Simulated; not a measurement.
## Carriers in GaP

Wanted: the gap, valleys, effective masses and constant-relaxation-time transport of GaP.

Program: an electronic-structure code. Level of theory: DFT LDA, scalar-relativistic, plane waves, norm-conserving pseudopotentials. Results are calculated unless marked as measured.

## Step 1: Set-up

Symmetry: F-43m, No. 216, cubic system. Conventional cell: a = 5.451 Å, b = 5.451 Å, c = 5.451 Å, α = 90.00°, β = 90.00°, γ = 90.00°. Ga has 4 P at 2.36 Å nearest. P has 4 Ga at 2.36 Å nearest. Farther neighbours are not listed.

## Step 2: A first look on a coarse mesh

A coarse mesh with broad smearing shows cheaply whether there is a gap and how far the cell is from rest. The later settings follow from it.

input.yaml reads:

```yaml
crystal:
  lattice:
    - [0.0, 2.72525, 2.72525]
    - [2.72525, 0.0, 2.72525]
    - [2.72525, 2.72525, 0.0]
  atoms:
    - { symbol: Ga, position: [0.0, 0.0, 0.0] }
    - { symbol: P, position: [0.75, 0.75, 0.75] }
kpoints:
  mp_grid: { grid: [6, 6, 6] }
hamiltonian:
  xc: lda
  pseudopotentials: { kind: nc }
scf:
  occupations: { method: gaussian, width: 0.1 }
output:
  forces: true
  stress: true
  eigenvalues: true
```

The run is started by

```bash
dft run input.yaml --threads 4 --pin off --max-ram 9216MiB --backend cpu --events-out ev --progress --plain --runs-dir out
```

Numbers of over 12 decimals in the logs are rounded to 6 here.

The program printed:

```text
Engine: dft, x86_64-unknown-linux-gnu
Pseudopotentials: kind: nc
Pseudopotential: Ga, nc, valence charge 13, recommended cutoff 1088.45545 eV (normal), Ga.nc.paw (PseudoDojo's, or run here from an input of PseudoDojo's)
Pseudopotential: P, nc, valence charge 5, recommended cutoff 653.07327 eV (normal), P.nc.paw (PseudoDojo's, or run here from an input of PseudoDojo's)
Functional definition: SPW92
  exchange = slater_x
  correlation = pw_c
Crystal: 2 atoms, lattice volume = 40.481 Å³
Basis set: ecut = 1088.45545 eV, 3287 PW (Γ)
Bands: 13, of which v1, the nominal top of the filled ones, is band 9 counted from 1 (8 counted from 0)
Symmetry: 24 space group operations
Space group: F-43m (ITA 216), of the structure as read, at distance tolerance 3.4e-5 Å
k-points: 16 of 216 (time reversal used)
Non-local potential: Ga, projectors of the file, l = 0: 2, l = 1: 2, l = 2: 2
Non-local potential: P, projectors of the file, l = 0: 2, l = 1: 2, l = 2: 2
Initial density: superposition of atomic densities (chi_scale 0.1, normalization cell, long waves kept (reshape's long-wave potential 0.00 eV rms))
Initial wavefunctions: pseudopotential atomic-orbital guess
Functional: x = slater, c = lda
SCF iter   1: F=—  HF=-2268.209870 eV  |F-HF|=—  |Δ(HF+E_count)|=         —  Δρ=3.82e-2  dr2=6.18e-1  ethr=3.10e-3  ⟨swp⟩=6.0  Hψ=1395  notcnv=0
preconditioner: auto → none  [insulator: Δε(μ)=1.800 eV  Ē_g=15.367 eV  σ=0.100 eV  W_gap=1.00  n_scr=14 (ndim 8)  ℏωp=24.8 eV  f_vac=0.000  D(μ)=0.00/eV (n_scr^D=0)  ε∞_Penn≈3.6]
SCF iter   2: F=—  HF=-2268.040903 eV  |F-HF|=—  |Δ(HF+E_count)|=   1.69e-1  Δρ=1.68e-2  dr2=7.93e-2  ethr=3.10e-3  ⟨swp⟩=2.6  Hψ=424  notcnv=0
SCF iter   3: F=—  HF=-2268.023791 eV  |F-HF|=—  |Δ(HF+E_count)|=   1.71e-2  Δρ=4.80e-3  dr2=7.95e-3  ethr=4.41e-4  ⟨swp⟩=2.6  Hψ=292  notcnv=0
SCF iter   4: F=—  HF=-2268.021760 eV  |F-HF|=—  |Δ(HF+E_count)|=   2.03e-3  Δρ=7.60e-4  dr2=9.11e-5  ethr=4.41e-5  ⟨swp⟩=2.2  Hψ=258  notcnv=0
SCF iter   5: F=—  HF=-2268.021837 eV  |F-HF|=—  |Δ(HF+E_count)|=   7.73e-5  Δρ=1.25e-4  dr2=1.97e-6  ethr=5.06e-7  ⟨swp⟩=2.8  Hψ=370  notcnv=0
SCF iter   6: F=—  HF=-2268.021837 eV  |F-HF|=—  |Δ(HF+E_count)|=   9.91e-8  Δρ=6.20e-5  dr2=6.64e-7  ethr=5.56e-10  ⟨swp⟩=7.8  Hψ=1261  notcnv=0
SCF iter   7: F=-2268.021837 eV  HF=-2268.021837 eV  |F-HF|=3.89e-8  |Δ(HF+E_count)|=   2.88e-7  Δρ=1.56e-5  dr2=4.36e-8  ethr=5.56e-10  ⟨swp⟩=4.0  Hψ=903  notcnv=0
SCF 1 converged in 7 iterations: F = -2268.021837 eV  dr2 = 4.36e-8
SCF converged after 7 iterations
Free energy (F): -2268.021837 eV
Harris-Foulkes:  -2268.021837 eV  (|F-HF|=3.89e-8)
Internal energy: -2268.021837 eV  (E = F + TS)
E sigma→0 (E₀):  -2268.021837 eV
Fermi energy:    8.113540 eV
--- Per-component energies (eV) ---
  E_band       = -55.088793
  E_kinetic    = 1770.596771
  E_local      = -1814.722474  (includes V_loc(G=0)·N_el)
  E_nonlocal   = -1005.956151
  E_hartree    = 710.599568
  E_xc         = -615.894608
  E_vxc        = -426.215151  (∫ρ·V_xc dr)
  E_ewald      = -1312.644944
  E_smearing   = -0.000000  (= −TS)
  E_closure    = 0.000000  (closes the sum)
  Σ components = -2268.021837   (vs F -2268.021837, Δ=0.00e0)
--- Forces (eV/Å), atoms counted from 1 ---
  atom   1  Ga    -0.00000000    -0.00000000     0.00000000
  atom   2  P      0.00000000    -0.00000000    -0.00000000
  max |Σ_I F_I| component: 7.40e-17 eV/Å
--- Stress (GPa, compression-positive) ---
       -2.884160       0.000000      -0.000000
        0.000000      -2.884160       0.000000
        0.000000       0.000000      -2.884160
  P = ⅓ Tr σ = -2.8842 GPa (-28.842 kbar)
--- Band table (eV; the first three rows and the last of 16) ---
  k-point 0: bands = [... 5 lower, -5.1540, 7.3667, 7.3667, 7.3667, 8.9675, 11.1579, 11.1579, 11.1579]
  k-point 1: bands = [... 5 lower, -4.7979, 4.9235, 6.9900, 6.9900, 9.6105, 11.7103, 11.7103, 12.2483]
  k-point 2: bands = [... 5 lower, -3.8459, 2.0902, 6.4499, 6.4499, 9.0928, 12.0912, 12.0912, 14.7742]
  k-point 15: bands = [... 5 lower, -2.0821, 0.6612, 3.9509, 4.0578, 10.7195, 10.8957, 14.7862, 14.8128]
```

The job ended after 2.7 s (4 threads of Intel Xeon at 2.50GHz (Skylake/Cascade Lake), shared host; peak memory 0.37 GiB).

Numbers from this step:

```
free energy                         : -2268.0218 eV
pressure                            : -2.884 GPa
energy per atom                     : -1134.0109 eV
volume per atom                     : 20.24 Å³/atom
VBM k                               : 0, 0, 0
CBM k                               : 0, 0, -0.5
gap on the ground-state mesh        : 1.498 eV
direct gap on the ground-state mesh : 1.601 eV
```

The cell starts stretched (-2.9 GPa), and the mesh shows a gap of 1.50 eV.

## Step 3: Relaxing the structure

Gaps and masses hang on the geometry, which is therefore relaxed at this level first.

input.yaml, the sections that differ from step 2:

```yaml
kpoints:
  mp_grid: { grid: [8, 8, 8] }
scf:
  occupations: { method: gaussian, width: 0.02 }
relax:
  adjacent_minimum: "off"
  f_tol: 0.005
  max_steps: 80
  cell: { stress_tol: 0.05 }
# crystal, hamiltonian, output: as in step 2
```

The program printed:

```text
[...]
Crystal: 2 atoms, lattice volume = 40.481 Å³
Basis set: ecut = 1088.45545 eV, 3287 PW (Γ)
Bands: 13, of which v1, the nominal top of the filled ones, is band 9 counted from 1 (8 counted from 0)
Symmetry: 24 space group operations
[...]
k-points: 29 of 512 (time reversal used)
[...]
SCF iter   1: F=—  HF=-2268.221527 eV  |F-HF|=—  |Δ(HF+E_count)|=         —  Δρ=3.79e-2  dr2=6.08e-1  ethr=3.10e-3  ⟨swp⟩=6.4  Hψ=2603  notcnv=0
[...]
SCF iter   7: F=-2268.037233 eV  HF=-2268.037233 eV  |F-HF|=3.88e-8  |Δ(HF+E_count)|=   2.84e-7  Δρ=1.56e-5  dr2=4.35e-8  ethr=5.56e-10  ⟨swp⟩=4.0  Hψ=1628  notcnv=0
SCF 1 converged in 7 iterations: F = -2268.037233 eV  dr2 = 4.35e-8
relax step   1: F+E_penalty+E_count = -2268.03723346 eV  Δ(F+E_penalty+E_count) = +0.000e0 eV  max|allowed force component| = 3.886e-16 eV/Å  Δτ_max = 0.0000 Å  P = -2.901 GPa  Ω = 40.481 Å³  (7 SCF iters, dr2 threshold 1.00e-7 eV, accepted)
Crystal: 2 atoms, lattice volume = 39.509 Å³
Basis set: ecut = 1088.45545 eV, 3215 PW (Γ)
[...]
iter 1 solved again at ethr=5.63e-6 eV; its pass at ethr=3.10e-3 eV (dr2=1.01e-3 eV) is discarded
[...]
SCF iter   4: F=-2268.049101 eV  HF=-2268.049101 eV  |F-HF|=8.93e-9  |Δ(HF+E_count)|=   1.91e-6  Δρ=3.44e-5  dr2=1.91e-7  ethr=1.11e-9  ⟨swp⟩=5.0  Hψ=2301  notcnv=0
SCF 2 converged in 4 iterations: F = -2268.049101 eV  dr2 = 1.91e-7
relax step   2: F+E_penalty+E_count = -2268.04910093 eV  Δ(F+E_penalty+E_count) = -1.187e-2 eV  max|allowed force component| = 2.220e-16 eV/Å  Δτ_max = 0.0000 Å  P = -0.911 GPa  Ω = 39.509 Å³  energy of the carried Pulay correction = +1.754e-4 eV  (4 SCF iters, dr2 threshold 2.00e-7 eV, accepted)
Crystal: 2 atoms, lattice volume = 39.080 Å³
Basis set: ecut = 1088.45545 eV, 3143 PW (Γ)
[...]
SCF iter   4: F=-2268.050342 eV  HF=-2268.050342 eV  |F-HF|=4.38e-9  |Δ(HF+E_count)|=   3.01e-7  Δρ=1.58e-5  dr2=4.12e-8  ethr=1.11e-9  ⟨swp⟩=7.2  Hψ=2093  notcnv=0
SCF 3 converged in 4 iterations: F = -2268.050342 eV  dr2 = 4.12e-8
relax step   3: F+E_penalty+E_count = -2268.05034208 eV  Δ(F+E_penalty+E_count) = -1.241e-3 eV  max|allowed force component| = 3.816e-17 eV/Å  Δτ_max = 0.0000 Å  P = +0.055 GPa  Ω = 39.080 Å³  energy of the carried Pulay correction = +2.544e-4 eV  (4 SCF iters, dr2 threshold 2.00e-7 eV, accepted)
[...]
relax step   4: F+E_penalty+E_count = -2268.05034174 eV  Δ(F+E_penalty+E_count) = +3.415e-7 eV  max|allowed force component| = 7.401e-17 eV/Å  Δτ_max = 0.0000 Å  P = +0.000 GPa  Ω = 39.103 Å³  energy of the carried Pulay correction = +2.501e-4 eV  (3 SCF iters, dr2 threshold 7.43e-9 eV, accepted)
[...]
SCF iter   4: F=-2268.050177 eV  HF=-2268.050177 eV  |F-HF|=2.27e-12  |Δ(HF+E_count)|=  8.28e-11  Δρ=1.91e-7  dr2=5.14e-12  ethr=1.00e-12  ⟨swp⟩=7.2  Hψ=1965  notcnv=0
SCF 5 converged in 4 iterations: F = -2268.050177 eV  dr2 = 5.14e-12
relax step   5: F+E_penalty+E_count = -2268.05017655 eV  Δ(F+E_penalty+E_count) = +1.652e-4 eV  max|allowed force component| = 4.395e-17 eV/Å  Δτ_max = 0.0000 Å  P = -0.017 GPa  Ω = 39.103 Å³  stress off target by 1.72e-2 GPa  SCF on the basis re-selected at this cell (its energy is not comparable with the rows above)  (4 SCF iters)
basis re-selected at this cell: Δ(F+E_penalty+E_count) = +1.652e-4 eV, ΔP = -0.018 GPa vs the last step (what re-selecting the basis moved, of the pressure what is left beyond the Pulay correction that the steps carried, after the strain that the cell walked since its last selection, with what the two solves' SCF thresholds leave and, on support functions, any second-order correction that the steps lacked; it is no m [...]
SCF converged after 4 iterations
Free energy (F): -2268.050177 eV
[...]
Internal energy: -2268.050177 eV  (E = F + TS)
E sigma→0 (E₀):  -2268.050177 eV
Fermi energy:    8.540669 eV
[...]
--- Stress (GPa, compression-positive) ---
       -0.017220      -0.000000      -0.000000
       -0.000000      -0.017220       0.000000
       -0.000000       0.000000      -0.017220
  P = ⅓ Tr σ = -0.0172 GPa (-0.172 kbar)
--- Band table (eV; the first three rows and the last of 29) ---
  k-point 0: bands = [... 5 lower, -4.9626, 7.8215, 7.8215, 7.8215, 9.7126, 11.6091, 11.6091, 11.6091]
  k-point 1: bands = [... 5 lower, -4.7509, 6.1391, 7.5749, 7.5749, 10.2883, 11.9769, 11.9769, 12.2466]
  k-point 2: bands = [... 5 lower, -4.1493, 3.8084, 7.1174, 7.1174, 9.9322, 12.4968, 12.4968, 14.1813]
  k-point 28: bands = [... 5 lower, -1.6924, 1.0264, 4.0398, 4.1830, 12.4309, 12.7378, 13.8282, 13.8941]
--- Relaxed structure (4 steps of the walk, 4 accepted, 1 SCFs on fresh bases) ---
  F+E_penalty+E_count = -2268.05017655 eV   max|allowed force component| = 4.395e-17 eV/Å   (the final SCF, on the basis selected at the relaxed cell)
  cell:  # Å, volume = 39.1031 Å³
    - [0, 2.693977, 2.693977]
    - [2.693977, 0, 2.693977]
    - [2.693977, 2.693977, 0]
  atoms:
    - { symbol: Ga, position: [0, 0, 0] }
    - { symbol: P, position: [0.75, 0.75, 0.75] }
```

Run time: 23 s. Hardware: 4 threads; peak memory 0.45 GiB; 65 s of CPU time.

Relaxation path:

```csv
step,energy less that of the first step (eV),largest force component (eV/Å),pressure (GPa),volume (Å³)
1,0.0000,0.0000,-2.90,40.48
2,-0.0119,0.0000,-0.91,39.51
3,-0.0131,0.0000,0.05,39.08
4,-0.0131,0.0000,0.00,39.10
5*,-0.0129,0.0000,-0.02,39.10
```

Relaxation steps marked * repeat the geometry before them on a plane-wave basis chosen anew for their cell, so energy and pressure can jump there.

Forces are held to the 24 operations that the run works with; a distortion that breaks them can't arise in this run.

```csv
"conventional cell, symmetrised",before,after,change
a (Å),5.451,5.388,-1.1 %
b (Å),5.451,5.388,-1.1 %
c (Å),5.451,5.388,-1.1 %
volume (Å³/atom),20.24,19.55,-3.4 %
```

Final coordinates:

```xyz
2
Lattice="0.0000 2.6940 2.6940 2.6940 0.0000 2.6940 2.6940 2.6940 0.0000" Properties=species:S:1:pos:R:3 pbc="T T T"
Ga    0.0000    0.0000    0.0000
P     4.0410    4.0410    4.0410
```

This step gave:

| Item | Value |
| --- | --- |
| free energy | -2268.0502 eV |
| pressure | -0.01722 GPa |
| energy per atom | -1134.0251 eV |
| volume per atom | 19.55 Å³/atom |
| CBM k | 0, -0.5, -0.5 |
| gap on the ground-state mesh | 1.438 eV |
| direct gap on the ground-state mesh | 1.891 eV |

The relaxation ends with a pressure of -0.02 GPa.

## Step 4: Tighter thresholds

The runs that follow take small differences, which need a base closer to rest than an ordinary relaxation gives.

input.yaml, the sections that differ from step 3:

```yaml
crystal:
  lattice:
    - [0.0, 2.693976568, 2.693976568]
    - [2.693976568, 0.0, 2.693976568]
    - [2.693976568, 2.693976568, 0.0]
  atoms:
    - { symbol: Ga, position: [0.0, 0.0, 0.0] }
    - { symbol: P, position: [0.75, 0.75, 0.75] }
scf:
  occupations: { method: fixed }
relax:
  adjacent_minimum: "off"
  f_tol: 0.001
  max_steps: 60
  cell: { stress_tol: 0.01 }
# kpoints, hamiltonian, output: as in step 3
```

The program printed:

```text
[...]
Crystal: 2 atoms, lattice volume = 39.103 Å³
Basis set: ecut = 1088.45545 eV, 3143 PW (Γ)
Bands: 13, of which v1, the nominal top of the filled ones, is band 9 counted from 1 (8 counted from 0)
Symmetry: 24 space group operations
[...]
k-points: 29 of 512 (time reversal used)
[...]
k-point 28: bands = [... 5 lower, -1.6910, 1.0276, 4.0410, 4.1841, 12.4327, 12.7402, 13.8300, 13.8963]
--- Relaxed structure (2 steps of the walk, 2 accepted, 1 SCFs on fresh bases) ---
[...]
cell:  # Å, volume = 39.0980 Å³
    - [0, 2.693859, 2.693859]
    - [2.693859, 0, 2.693859]
    - [2.693859, 2.693859, 0]
  atoms:
    - { symbol: Ga, position: [0, 0, 0] }
    - { symbol: P, position: [0.750000, 0.750000, 0.750000] }
[key lines of the parts left out:]
SCF converged after 5 iterations
Free energy (F): -2268.050177 eV
Fermi energy:    7.823283 eV
P = ⅓ Tr σ = -0.0055 GPa (-0.055 kbar)
```

Elapsed: 13 s, on 4 threads; peak memory 0.45 GiB; 38 s of CPU time.

Little changed from the start: no atom moved by 0.005 Å and no cell edge by 0.1 %.

Numbers from this step:

```
pressure                            : -0.005461 GPa
direct gap on the ground-state mesh : 1.892 eV
```

## Step 5: Band mesh and path

A mesh of 16×16×16 points at fixed density shows where the extrema lie and feeds the interpolation.

input.yaml reads:

```yaml
crystal:
  lattice:
    - [0.0, 2.6938592258, 2.6938592258]
    - [2.6938592258, 0.0, 2.6938592258]
    - [2.6938592258, 2.6938592258, 0.0]
  atoms:
    - { symbol: Ga, position: [0.0, 0.0, 0.0] }
    - { symbol: P, position: [0.75, 0.75, 0.75] }
kpoints:
  mp_grid: { grid: [8, 8, 8] }
  band_path:
    path:
      - [[0.0, 0.0, 0.0], [-0.5, -0.5, 0.0], [-0.375, -0.375, 0.25]]
      - [[-0.375, 0.0, 0.375], [0.0, 0.0, 0.0], [0.0, 0.0, 0.5], [-0.5, -0.25, 0.25], [-0.5, -0.5, 0.0]]
    npoints: 8
hamiltonian:
  xc: lda
  pseudopotentials: { kind: nc }
scf:
  occupations: { method: gaussian, width: 0.01 }
  n_extra_bands: 8
output:
  eigenvalues: true
  boltztrap: { nscf_kmesh: [16, 16, 16] }
checkpoint:
  read: start.run
  write: ck
  compress: false
  write_wavefunctions: false
  write_every: 100000
```

The program printed:

```text
[...]
Crystal: 2 atoms, lattice volume = 39.098 Å³
Basis set: ecut = 1088.45545 eV, 3143 PW (Γ)
Bands: 17, of which v1, the nominal top of the filled ones, is band 9 counted from 1 (8 counted from 0)
Symmetry: 24 space group operations
[...]
k-points: 29 of 512 (time reversal used)
[...]
SCF iter   2: F=-2268.050177 eV  HF=-2268.050177 eV  |F-HF|=7.73e-12  |Δ(HF+E_count)|=   1.09e-8  Δρ=2.46e-7  dr2=9.62e-12  ethr=1.00e-12  ⟨swp⟩=5.5  Hψ=1832  notcnv=0
SCF 1 converged in 2 iterations: F = -2268.050177 eV  dr2 = 9.62e-12
NSCF: frozen V_eff on 50 k-points
[...]
SCF converged after 2 iterations
Free energy (F): -2268.050177 eV
[...]
Internal energy: -2268.050177 eV  (E = F + TS)
E sigma→0 (E₀):  -2268.050177 eV
Fermi energy:    8.542310 eV
[...]
--- Band table (eV; the first three rows and the last of 29) ---
  k-point 0: bands = [... 5 lower, -4.9619, 7.8233, 7.8233, 7.8233, 9.7155, 11.6108, 11.6108, 11.6108, ... 4 higher]
  k-point 1: bands = [... 5 lower, -4.7501, 6.1409, 7.5766, 7.5766, 10.2908, 11.9787, 11.9787, 12.2487, ... 4 higher]
  k-point 2: bands = [... 5 lower, -4.1484, 3.8099, 7.1190, 7.1190, 9.9345, 12.4986, 12.4986, 14.1838, ... 4 higher]
  k-point 28: bands = [... 5 lower, -1.6910, 1.0276, 4.0410, 4.1841, 12.4327, 12.7402, 13.8300, 13.8963, ... 4 higher]
```

Run time: 16 s. Hardware: 4 threads; peak memory 0.47 GiB; 56 s of CPU time.

The electronic bands at the labelled points (eV, zero at the Fermi level of the run; v1 is the highest filled band, c1 the lowest empty one):

```csv
point,v3,v2,v1,c1,c2,c3,c4
Γ,-0.72,-0.72,-0.72,1.17,3.07,3.07,3.07
halfway,-4.48,-2.50,-2.50,1.30,2.93,6.04,6.04
X,-7.73,-3.55,-3.55,0.72,0.93,9.97,9.97
halfway,-7.68,-4.15,-3.43,0.94,1.90,8.86,9.03
U,-7.51,-4.89,-3.10,1.30,4.03,7.54,7.55
jump to K,-7.51,-4.89,-3.10,1.30,4.03,7.54,7.55
halfway,-5.09,-3.32,-1.42,2.57,4.19,4.23,5.10
Γ,-0.72,-0.72,-0.72,1.17,3.07,3.07,3.07
halfway,-4.73,-1.42,-1.42,1.39,3.96,3.96,5.64
L,-7.63,-1.90,-1.90,0.89,3.91,3.91,7.41
halfway,-7.39,-4.09,-2.77,2.72,3.44,5.75,7.17
W,-7.51,-4.50,-4.36,3.89,4.20,5.29,5.35
halfway,-7.63,-4.06,-4.00,1.89,2.11,7.80,7.90
X,-7.73,-3.55,-3.55,0.72,0.93,9.97,9.97
```

The electronic bands as a text plot (rows in eV, shown from -7.7 to 3.1 only):

```
    2.8 |++++ ++                      ++              ++    +
    2.4 |  ++   ++      +     +++++                  +
    1.9 |    +         +    ++     ++    ++         +        +
    1.5 | +   ++  +       ++         +  +  ++                 +
    1.0 |+      ++ +++++++            ++     +++++++           ++
    0.6 |         +++++                                         +
    0.1 |
   -0.3 |
   -0.8 |**                        ********
   -1.2 | ***                   ***     *  **
   -1.7 |                     **   ***       ****
   -2.1 |  ***              **                   ****
   -2.6 |     **           *     ****    **          **
   -3.0 |       **       **                         *  *
   -3.5 |    *    *******       *          *         *  *       *
   -3.9 |             *       ** **                   *  *   ***
   -4.4 |     **       **                              *  ***
   -4.8 |                *****              *           **
   -5.3 |                       *
   -5.7 |       **                           **
   -6.2 |                     **
   -6.6 |         *         **                 *
   -7.1 |                  *
   -7.5 |          ********                     *****************
         Γ           X  U|K            Γ         L        W     X
```

On this path the gap is indirect, 1.39 eV, with the valence top at Γ and the conduction bottom between Γ and X. The least direct gap is 1.89 eV.

[end of part 1 of 2]

[Launcher and loader lines and one remark on files are left out of these logs.]

[Logs are printed without paths, hosts, clocks, repeated set-up lines and the standing remarks that a program may print on its own settings, such as how far it seeks lower states.]

[Hosts, paths, dates, database ids (printed as entryN), source tags and the programs' standing remarks are cut or masked in the printed files.]
